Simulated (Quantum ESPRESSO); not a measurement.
The Cl K edge of atom 3 in ZrCl (P-3m1), with 3 Zr at 2.64 Å (pyramidal, site symmetry 3m), was computed in 2 ways: excited-electron core hole (neutral cell) and no core hole. Program and functional: Quantum ESPRESSO XSpectra, PBEsol, Lorentzian half width 0.32 eV up to 4 eV, rising linearly to 2.5 eV at 25 eV; cells of 4 and 12 atoms (the run without a hole in the smaller).

Each run is counted from its own lowest empty level or Fermi level and scaled to a mean of 1 over its first 20 eV.

```tsv
E (eV)	run 1	run 2
-2.0	0.04	0.04
-1.5	0.05	0.06
-1.0	0.07	0.08
-0.5	0.10	0.12
0.0	0.22	0.29
0.5	0.38	0.56
1.0	0.74	0.80
1.5	0.81	0.85
2.0	0.67	1.15
2.5	1.01	1.40
3.0	1.49	1.17
3.5	1.65	1.01
4.0	1.41	0.66
4.5	0.78	0.60
5.0	0.65	0.83
5.5	0.78	1.13
6.0	0.92	1.34
6.5	1.05	1.20
7.0	1.17	1.14
7.5	1.10	1.23
8.0	1.14	1.33
8.5	1.29	1.30
9.0	1.34	1.24
9.5	1.31	1.13
10.0	1.30	1.00
10.5	1.24	0.91
11.0	1.14	0.87
11.5	1.05	0.85
12.0	0.99	0.83
12.5	0.94	0.84
13.0	0.91	0.85
13.5	0.89	0.86
14.0	0.86	0.87
14.5	0.85	0.89
15.0	0.85	0.92
15.5	0.86	0.96
16.0	0.89	0.99
16.5	0.92	1.02
17.0	0.94	1.05
17.5	0.97	1.08
18.0	1.00	1.10
18.5	1.02	1.12
19.0	1.05	1.13
19.5	1.06	1.13
20.0	1.07	1.12
20.5	1.07	1.11
21.0	1.06	1.09
21.5	1.05	1.08
22.0	1.05	1.07
22.5	1.04	1.07
23.0	1.04	1.07
23.5	1.04	1.07
24.0	1.04	1.08
24.5	1.04	1.08
25.0	1.04	1.08
25.5	1.05	1.09
26.0	1.06	1.08
26.5	1.06	1.08
27.0	1.06	1.08
27.5	1.05	1.07
28.0	1.05	1.07
28.5	1.05	1.06
29.0	1.04	1.06
29.5	1.04	1.05
30.0	1.03	1.04
30.5	1.02	1.03
31.0	1.01	1.02
31.5	1.00	1.01
32.0	0.99	1.00
```

Q: Which run is which?

Run 1: no core hole (area from −2 to 6 eV 5.6, main maxima 1.2 eV (0.85), 3.6 eV (1.68), 7.0 eV (1.17), 9.0 eV (1.34) and 20.3 eV (1.07)). Run 2: excited-electron core hole (neutral cell) (area from −2 to 6 eV 5.7, main maxima 2.4 eV (1.41), 6.0 eV (1.35), 8.2 eV (1.33) and 19.2 eV (1.14)). With each curve scaled to its own mean, the area from −2 to 6 eV with the hole is 5.7 against 5.6, and the centre of weight from −1 to 20 eV moves by +0.1 eV (first and strongest maxima below 20 eV: 1.2 eV (0.85), 3.6 eV (1.68), 7.0 eV (1.17) and 9.0 eV (1.34) without the hole, 2.4 eV (1.41), 6.0 eV (1.35) and 8.2 eV (1.33) with it); the shape changes all the same, by 22 % r.m.s.

Measured cost of this study's runs, whether or not they are used above (PBEsol, ZrCl, cutoff 51 Ry), on shared hosts:

| program | run | atoms | k-mesh | core hole | hardware | wall time |
| --- | --- | --- | --- | --- | --- | --- |
| Quantum ESPRESSO's pw.x | SCF | 4 | 9×9×3 | – | 4 MPI ranks of AMD EPYC 7571 | 40 s |
| Quantum ESPRESSO's xspectra.x | a stored spectrum broadened anew | 4 | 10×10×3 | – | 1 thread of AMD EPYC 7571 | 14 s |
| Quantum ESPRESSO's pw.x | SCF | 12 | 5×5×3 | XCH | 4 MPI ranks of AMD EPYC 7571 | 2.9 min |
| Quantum ESPRESSO's xspectra.x | a stored spectrum broadened anew | 12 | 6×6×3 | XCH | 1 thread of AMD EPYC 7571 | 5.9 s |

Each time is that of one step. Some steps read the files of earlier runs, which need not all be listed here.

[Banner, clock and machine lines of the logs are left out without a mark of their own.]

[Logs are printed without paths, hosts, clocks, repeated set-up lines and the standing remarks that a program may print on its own settings, such as how far it seeks lower states.]

[Hosts, paths, dates, database ids (printed as entryN), source tags and the programs' standing remarks are cut or masked in the printed files.]

[Lists of maxima count a maximum above −3 eV only where it reaches 4 % of the highest in the window and stands out from its surroundings by 2 % of it (1.5 % where it reaches 55 %); shoulders and weaker maxima are passed over, and of the rest the first, up to two pre-edge ones and the few strongest are named.]

[This study's Quantum ESPRESSO runs used version 7.5.]
